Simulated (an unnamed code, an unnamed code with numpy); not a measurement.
# Th2TeN2: photoexcited carriers and the lattice, part 2 of 2

Aim: how do the phonons, stress and gap of Th2TeN2 respond when electrons are lifted over the gap?

unnamed code; DFT PBEsol, scalar-relativistic, plane waves, PAW.

So far, gap on the ground-state mesh (eV): step 2 (run at the given cell) 1.57.

## 4. Phonons, excited electrons 0 e/cell

The force constants come from forces on displaced atoms.

The input, input.yaml:

```yaml
crystal:
  lattice:
    - [-2.04695, 2.04695, 6.507]
    - [2.04695, -2.04695, 6.507]
    - [2.04695, 2.04695, -6.507]
  atoms:
    - { symbol: Th, position: [0.3368163338, 0.3368163338, 0.0] }
    - { symbol: Th, position: [0.6631836662, 0.6631836662, 0.0] }
    - { symbol: Te, position: [0.0, 0.0, 0.0] }
    - { symbol: "N", position: [0.25, 0.75, 0.5] }
    - { symbol: "N", position: [0.75, 0.25, 0.5] }
kpoints:
  mp_grid: { grid: [10, 10, 10] }
hamiltonian:
  xc: pbesol
scf:
  occupations: { method: fermi_dirac, width: 0.026 }
  n_extra_bands: 11
output:
  eigenvalues: true
phonons:
  method: fd
  supercell: [1, 1, 1]
```

Started as:

```
$ dft run input.yaml --threads 4 --pin off --max-ram 9216MiB --backend cpu --events-out ev --progress --plain --runs-dir out
```

Numbers of over 12 decimals in the logs are rounded to 6 here.

The program printed:

```text
[...]
Crystal: 5 atoms, lattice volume = 109.057 Å³
Basis set: ecut = 420 eV, 2137 PW (Γ), exchange–correlation on 96×96×96 points (8 copies of the dense FFT grid, shifted against one another)
Bands: 36, of which v1, the nominal top of the filled ones, is band 25 counted from 1 (24 counted from 0)
Symmetry: 16 space group operations
k-points: 102 of 1000
[...]
SCF iter   1: F=—  HF=-33780.087079 eV  |F-HF|=—  |Δ(HF+E_count)|=         —  Δρ=9.54e-3  dr2=1.11e-1  ethr=1.77e-3  ⟨swp⟩=6.8  Hψ=16855  notcnv=0  defer=13
[...]
SCF iter   9: F=-33780.067196 eV  HF=-33780.067196 eV  |F-HF|=0.00e0  |Δ(HF+E_count)|=  5.82e-11  Δρ=9.03e-8  dr2=1.12e-11  ethr=1.00e-12  ⟨swp⟩=11.3  Hψ=18666  notcnv=0
SCF 1 converged in 9 iterations: F = -33780.067196 eV  dr2 = 1.12e-11
[...]
Symmetry: 4 space group operations
k-points: 171 of 1000 (time reversal used)
[...]
SCF iter   7: F=-33780.067192 eV  HF=-33780.067192 eV  |F-HF|=0.00e0  |Δ(HF+E_count)|=  2.91e-11  Δρ=3.30e-8  dr2=1.06e-12  ethr=1.00e-12  ⟨swp⟩=7.0  Hψ=27808  notcnv=0
SCF 2 converged in 7 iterations: F = -33780.067192 eV  dr2 = 1.06e-12
Symmetry: 8 space group operations
k-points: 102 of 1000 (time reversal used)
[...]
SCF iter   8: F=-33780.067185 eV  HF=-33780.067185 eV  |F-HF|=1.46e-11  |Δ(HF+E_count)|=    0.00e0  Δρ=1.41e-8  dr2=2.02e-13  ethr=1.00e-12  ⟨swp⟩=6.0  Hψ=14297  notcnv=0
SCF 3 converged in 8 iterations: F = -33780.067185 eV  dr2 = 2.02e-13
Symmetry: 2 space group operations
k-points: 282 of 1000 (time reversal used)
[...]
SCF iter   7: F=-33780.067164 eV  HF=-33780.067164 eV  |F-HF|=7.28e-12  |Δ(HF+E_count)|=  7.28e-12  Δρ=3.76e-8  dr2=4.67e-12  ethr=1.00e-12  ⟨swp⟩=7.0  Hψ=44427  notcnv=0
SCF 4 converged in 7 iterations: F = -33780.067164 eV  dr2 = 4.67e-12
[...]
SCF iter   8: F=-33780.067166 eV  HF=-33780.067166 eV  |F-HF|=0.00e0  |Δ(HF+E_count)|=  7.28e-12  Δρ=3.40e-8  dr2=1.27e-12  ethr=1.00e-12  ⟨swp⟩=6.0  Hψ=24299  notcnv=0
SCF 5 converged in 8 iterations: F = -33780.067166 eV  dr2 = 1.27e-12
[...]
SCF iter   7: F=-33780.067169 eV  HF=-33780.067169 eV  |F-HF|=1.46e-11  |Δ(HF+E_count)|=  7.28e-12  Δρ=4.94e-8  dr2=2.63e-12  ethr=1.00e-12  ⟨swp⟩=6.2  Hψ=43553  notcnv=0
SCF 6 converged in 7 iterations: F = -33780.067169 eV  dr2 = 2.63e-12
[...]
SCF iter   8: F=-33780.067136 eV  HF=-33780.067136 eV  |F-HF|=7.28e-12  |Δ(HF+E_count)|=  7.28e-12  Δρ=2.46e-8  dr2=5.22e-13  ethr=1.00e-12  ⟨swp⟩=6.1  Hψ=15268  notcnv=0
SCF 7 converged in 8 iterations: F = -33780.067136 eV  dr2 = 5.22e-13
[...]
SCF iter   4: F=-33780.067141 eV  HF=-33780.067141 eV  |F-HF|=0.00e0  |Δ(HF+E_count)|=  2.91e-11  Δρ=7.13e-8  dr2=5.35e-12  ethr=1.00e-12  ⟨swp⟩=6.0  Hψ=17295  notcnv=0
SCF 8 converged in 4 iterations: F = -33780.067141 eV  dr2 = 5.35e-12
SCF converged after 9 iterations
Free energy (F): -33780.067196 eV
[...]
Internal energy: -33780.067196 eV  (E = F + TS)
E sigma→0 (E₀):  -33780.067196 eV
Fermi energy:    13.015727 eV
[...]
--- Forces (eV/Å), atoms counted from 1 ---
  atom   1  Th     0.00000000    -0.00000000    -0.00089588
  atom   2  Th     0.00000000     0.00000000     0.00089588
  atom   3  Te    -0.00000000     0.00000000     0.00000000
  atom   4  N      0.00000000     0.00000000     0.00000000
  atom   5  N      0.00000000    -0.00000000     0.00000000
  max |Σ_I F_I| component: 1.30e-18 eV/Å
--- Band table (eV; the first three rows and the last of 102) ---
  k-point 0: bands = [... 21 lower, 10.2493, 11.4870, 12.2131, 12.2131, 13.7834, 14.7002, 14.8162, 14.8716, ... 7 higher]
  k-point 1: bands = [... 21 lower, 10.3684, 11.4489, 11.4893, 11.8846, 14.0534, 14.8807, 15.0788, 15.1073, ... 7 higher]
  k-point 2: bands = [... 21 lower, 10.3896, 10.5044, 11.1911, 11.5485, 14.3047, 14.9606, 15.0389, 15.1507, ... 7 higher]
  k-point 101: bands = [... 21 lower, 10.7038, 10.7038, 11.7989, 11.7989, 13.8807, 13.9125, 14.8718, 15.4560, ... 7 higher]
--- Phonons: 7 displaced members + reference (amplitude 0.0025 Å, Σ member SCF iterations 49) ---
  symmetry images taken by strict's conditions (phonons.symmetry_images: auto; settled by no image being taken that strict refuses)
  ASR residual: 4.371e-4 → 0.000e0 eV/Å²; symmetrization residual: 4.453e-5 eV/Å²
  largest component of a force at the reference: 9.0e-4 eV/Å
  ASR residual per site (eV/Å²): 4.37e-4 4.37e-4 1.43e-4 1.71e-4 1.71e-4
  Γ frequencies (cm⁻¹): 0.00 0.00 0.00 59.54 59.54 87.98 114.50 114.50 178.11 363.76 364.33 364.33 498.95 525.62 525.62
  density of states and harmonic sums: on the 16×16×21 q-mesh, interpolated from the force constants of a 1×1×1 supercell (no non-analytic term)
  largest difference from the sums on the solved wave vectors: F 5.86e-1 eV, S 8.45e-4 and C_V 2.58e-4 eV/K
  zero-point energy: 0.215894 eV/cell   skipped modes (ω ≤ 0): 3   left out of the sums: 3.72e-5 of the cell's modes: C_V's classical limit lies that fraction below 3 k_B per atom; for a crystal, a wire or a layer, F and S can be off by more, and a phonons.interpolated_qmesh denser along its periods is the remedy for the sampling
```

It took 93 s on 4 threads of Arm Neoverse V2, shared host; peak memory 1.2 GiB; 6.1 min of CPU time.

This step gave:

| Item | Value |
| --- | --- |
| point group | 4/mmm |

## 5. Self-consistent run, excited carriers

input.yaml: that of step 4 with these lines changed.

```diff
@@ -16,8 +16,8 @@
 scf:
-  occupations: { method: fermi_dirac, width: 0.026 }
+  occupations: { method: fermi_dirac, width: 0.026, conduction_electrons: 0.05 }
   n_extra_bands: 11
 output:
+  forces: true
+  stress: true
   eigenvalues: true
-phonons:
-  method: fd
-  supercell: [1, 1, 1]
+  populations: true
```

The program printed:

```text
[...]
Crystal: 5 atoms, lattice volume = 109.057 Å³
Basis set: ecut = 420 eV, 2137 PW (Γ), FFT grids on a1+a3, a2+a3, a3, exchange–correlation on 60×60×96 points (8 copies of the dense FFT grid, shifted against one another)
Bands: 37, of which v1, the nominal top of the filled ones, is band 25 counted from 1 (24 counted from 0)
Symmetry: 16 space group operations
[...]
k-point 2: bands = [... 21 lower, 10.3792, 10.4874, 11.1766, 11.5417, 14.3151, 14.9701, 15.0445, 15.1556, ... 8 higher]
  k-point 101: bands = [... 21 lower, 10.7009, 10.7009, 11.7787, 11.7787, 13.8877, 13.9143, 14.8751, 15.4643, ... 8 higher]
--- Löwdin populations: 5 sites ---
  site symbol       q [e]
     0     Th     11.3882
     1     Th     11.3882
     2     Te     16.2728
     3      N      5.4258
     4      N      5.4258
  spilling = 0.001987 (of n_electrons = 50.000000)
[key lines of the parts left out:]
SCF converged after 9 iterations
Free energy (F): -33779.982041 eV
Fermi energy:    13.009465 (holes 12.101992, electrons 13.916939) eV
P = ⅓ Tr σ = -2.0570 GPa (-20.570 kbar)
```

It took 7.2 s on 4 threads; peak memory 0.64 GiB; 28 s of CPU time.

## 6. Phonons, excited electrons 0.05 e/cell

input.yaml: that of step 5 with these lines changed.

```diff
@@ -19,5 +19,5 @@
 output:
-  forces: true
-  stress: true
   eigenvalues: true
-  populations: true
+phonons:
+  method: fd
+  supercell: [1, 1, 1]
```

The program printed:

```text
[...]
Crystal: 5 atoms, lattice volume = 109.057 Å³
Basis set: ecut = 420 eV, 2137 PW (Γ), exchange–correlation on 96×96×96 points (8 copies of the dense FFT grid, shifted against one another)
Bands: 37, of which v1, the nominal top of the filled ones, is band 25 counted from 1 (24 counted from 0)
Symmetry: 16 space group operations
k-points: 102 of 1000
[...]
k-point 2: bands = [... 21 lower, 10.3792, 10.4874, 11.1767, 11.5417, 14.3150, 14.9701, 15.0445, 15.1555, ... 8 higher]
  k-point 101: bands = [... 21 lower, 10.7009, 10.7009, 11.7787, 11.7787, 13.8876, 13.9142, 14.8751, 15.4642, ... 8 higher]
[...]
ASR residual: 4.689e-4 → 0.000e0 eV/Å²; symmetrization residual: 1.847e-4 eV/Å²
  largest component of a force at the reference: 3.0e-2 eV/Å
  ASR residual per site (eV/Å²): 3.72e-4 3.72e-4 1.30e-4 4.69e-4 4.69e-4
[...]
[key lines of the parts left out:]
SCF converged after 12 iterations
Free energy (F): -33779.982041 eV
Fermi energy:    13.009452 (holes 12.102018, electrons 13.916886) eV
```

It took 1.7 min on 4 threads; peak memory 1.2 GiB.

## 7. Self-consistent run, excited carriers

input.yaml, the sections that differ from step 6:

```yaml
scf:
  occupations: { method: fermi_dirac, width: 0.026, conduction_electrons: 0.2 }
  n_extra_bands: 11
output:
  forces: true
  stress: true
  eigenvalues: true
  populations: true
# crystal, kpoints, hamiltonian: as in step 6
# phonons: removed
```

The program printed:

```text
[...]
Crystal: 5 atoms, lattice volume = 109.057 Å³
Basis set: ecut = 420 eV, 2137 PW (Γ), FFT grids on a1+a3, a2+a3, a3, exchange–correlation on 60×60×96 points (8 copies of the dense FFT grid, shifted against one another)
Bands: 37, of which v1, the nominal top of the filled ones, is band 25 counted from 1 (24 counted from 0)
Symmetry: 16 space group operations
[...]
k-point 2: bands = [... 21 lower, 10.3465, 10.4302, 11.1303, 11.5290, 14.3503, 14.9994, 15.0617, 15.1728, ... 8 higher]
  k-point 101: bands = [... 21 lower, 10.7036, 10.7036, 11.7124, 11.7124, 13.9134, 13.9176, 14.8945, 15.4911, ... 8 higher]
--- Löwdin populations: 5 sites ---
  site symbol       q [e]
     0     Th     11.4165
     1     Th     11.4165
     2     Te     16.2114
     3      N      5.4238
     4      N      5.4238
  spilling = 0.002160 (of n_electrons = 50.000000)
[key lines of the parts left out:]
SCF converged after 9 iterations
Free energy (F): -33779.677413 eV
Fermi energy:    12.909239 (holes 11.803317, electrons 14.015161) eV
P = ⅓ Tr σ = -1.8447 GPa (-18.447 kbar)
```

It took 7.2 s on 4 threads; peak memory 0.63 GiB.

## 8. Phonons, excited electrons 0.2 e/cell

input.yaml: that of step 7 with these lines changed.

```diff
@@ -19,5 +19,5 @@
 output:
-  forces: true
-  stress: true
   eigenvalues: true
-  populations: true
+phonons:
+  method: fd
+  supercell: [1, 1, 1]
```

The program printed:

```text
[...]
Crystal: 5 atoms, lattice volume = 109.057 Å³
Basis set: ecut = 420 eV, 2137 PW (Γ), exchange–correlation on 96×96×96 points (8 copies of the dense FFT grid, shifted against one another)
Bands: 37, of which v1, the nominal top of the filled ones, is band 25 counted from 1 (24 counted from 0)
Symmetry: 16 space group operations
k-points: 102 of 1000
[...]
k-point 2: bands = [... 21 lower, 10.3465, 10.4302, 11.1304, 11.5290, 14.3503, 14.9994, 15.0617, 15.1728, ... 8 higher]
  k-point 101: bands = [... 21 lower, 10.7036, 10.7036, 11.7125, 11.7125, 13.9134, 13.9176, 14.8945, 15.4911, ... 8 higher]
[...]
ASR residual: 5.261e-4 → 0.000e0 eV/Å²; symmetrization residual: 9.980e-5 eV/Å²
  largest component of a force at the reference: 1.6e-2 eV/Å
  ASR residual per site (eV/Å²): 2.39e-4 2.39e-4 1.97e-4 5.26e-4 5.26e-4
[...]
[key lines of the parts left out:]
SCF converged after 12 iterations
Free energy (F): -33779.677413 eV
Fermi energy:    12.909223 (holes 11.803341, electrons 14.015105) eV
```

The job ended after 1.7 min (4 threads; peak memory 1.2 GiB).

## 9. The series

This step: DFT PBEsol, scalar-relativistic, plane waves, PAW (unnamed code with numpy post-processing).

At the cell of the ground state; adiabatic phonons, no LO-TO term. Series, by row:

```csv
x electrons a cell held in the conduction bands (e/cell),carriers (cm^-3),pressure change (GPa),gap between the band sets (eV),Fermi level - valence top (eV),largest force component (eV/Å),highest Γ mode (cm⁻¹),lowest optical Γ mode (cm⁻¹),lowest mode off Γ (cm⁻¹)
0,0,0,1.57,-,9.00e-4,525.6,59.5,-
0.05,4.58e20,0.057,1.598,-,0.0296,524,61.6,-
0.2,1.83e21,0.269,1.686,-,0.0166,518.6,64.8,-
```

Table of frequency by x electrons a cell held in the conduction bands:

```csv
x electrons a cell held in the conduction bands (e/cell),highest Γ mode (cm⁻¹),lowest optical Γ mode (cm⁻¹)
0.0000,526,59.5
0.0500,524,61.6
0.2000,519,64.8
```

## 10. What came out

* x electrons a cell held in the conduction bands (e/cell), first and last: 0 and 0.2
* carriers (cm^-3), first and last: 0 and 1.83e21
* pressure change (GPa), first and last: 0 and 0.269
* gap between the band sets (eV), first and last: 1.570 and 1.686
* largest force component (eV/Å), first and last: 9.00e-4 and 0.0166
* highest Γ mode (cm⁻¹), first and last: 525.6 and 518.6
* lowest optical Γ mode (cm⁻¹), first and last: 59.5 and 64.8

What this shows: With 0.2 excited electrons a cell the highest zone-centre frequency falls by 1.3 %. The highest zone-centre frequency goes from 526 to 519 cm⁻¹ at the last point. At the last point the carriers raise the mean pressure on the clamped cell by 0.3 GPa. Frequencies are ranked by size, not followed by pattern, so where modes cross a single mode can soften far more than these figures show. In the members of the series only the zone centre was solved for the phonons. The ions stay at their ground-state places. The gap column is the Kohn–Sham value and leaves out the change in screened exchange among the carriers. Electrons and holes keep separate Fermi levels, as after a light pulse and before recombination. Spin–orbit coupling is left out, which can shift and split bands of the heavier elements.

[Launcher and loader lines and one remark on files are left out of these logs.]

[Logs are printed without paths, hosts, clocks, repeated set-up lines and the standing remarks that a program may print on its own settings, such as how far it seeks lower states.]

[Hosts, paths, dates, database ids (printed as entryN), source tags and the programs' standing remarks are cut or masked in the printed files.]
